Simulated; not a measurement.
Consider CsNiCl3, space group P6_3/mmc.

It takes space group P6_3/mmc (No. 194, hexagonal). The conventional cell has a = 7.118 Å, b = 7.118 Å, c = 5.909 Å, α = 90.00°, β = 90.00°, γ = 120.00°. Cs has 12 Cl at 3.56 to 3.69 Å nearest. Nearest to Ni lie 6 Cl at 2.41 Å. Cl has 2 Ni at 2.41 Å and 4 Cs at 3.56 to 3.69 Å nearest. Farther neighbours and most contacts between anions are not listed.

```xyz
10
Lattice="7.1185 0.0000 0.0000 -3.5593 6.1648 0.0000 0.0000 0.0000 5.9085" Properties=species:S:1:pos:R:3 pbc="T T T"
Cs    0.0000    4.1099    4.4314
Cs    3.5593    2.0549    1.4771
Ni    0.0000    0.0000    0.0000
Ni    0.0000    0.0000    2.9543
Cl    0.0000    1.9027    1.4771
Cl    5.4707    0.9514    4.4314
Cl    1.9115    5.2134    1.4771
Cl    3.5593    4.2621    4.4314
Cl   -1.9115    5.2134    1.4771
Cl    1.6478    0.9514    4.4314
```

Method: PBEsol with U = 6 eV on Ni d; plane-wave spin-polarised DFT, collinear, default PAW files, self-consistent single point. Run with cutoff 420 eV, 6×6×6 k-mesh, Fermi-Dirac occupations, smearing width 0.05 eV, search for lower states off, initial order antiferro +-, supercell matrix ([1, 0, 0], [0, 1, 0], [0, 0, 1]), start orbitals matrices of the lowest run so far, starting moments 0 0 2 -2 0 0 0 0 0 0 μB. Functional: PBEsol with U = 6 eV on Ni d. The cell is a database entry; whether it is the phase that this substance takes at low temperature was not checked, so the results belong to this structure alone. The program's own search for lower states was off in the run that this rests on.

Predict the site moment.

Opposed moments of equal size cancel, so the cell has no net moment. Symmetry leaves 3 kinds of site among the 10 atoms, and equivalent atoms carry values of equal size. Of the site moment by atom, the largest in size is 1.65 μB, on Ni3.

Site moment by atom:

```csv
atom,site moment (μB)
Cs1,0.00
Cs2,0.00
Ni3,1.65
Ni4,-1.65
Cl5,0.00
Cl6,0.00
Cl7,0.00
Cl8,0.00
Cl9,0.00
Cl10,0.00
```

Cost of the run (SCF, PBEsol+U, spin-polarised, CsNiCl3, 10 atoms, k-mesh 6×6×6, cutoff 420 eV): 32 s of wall time on 8 threads of Arm Neoverse N1, shared host.

[Logs and program files are shortened in this print: banners, set-up blocks, solver, clock and traceback lines can be left out without a mark of their own.]

[Logs are printed without paths, hosts, clocks, repeated set-up lines and the standing remarks that a program may print on its own settings, such as how far it seeks lower states.]

[Hosts, paths, dates, database ids (printed as entryN), source tags and the programs' standing remarks are cut or masked in the printed files.]

[Where a cell is said to come from a database of computed structures, the database is the Materials Project.]
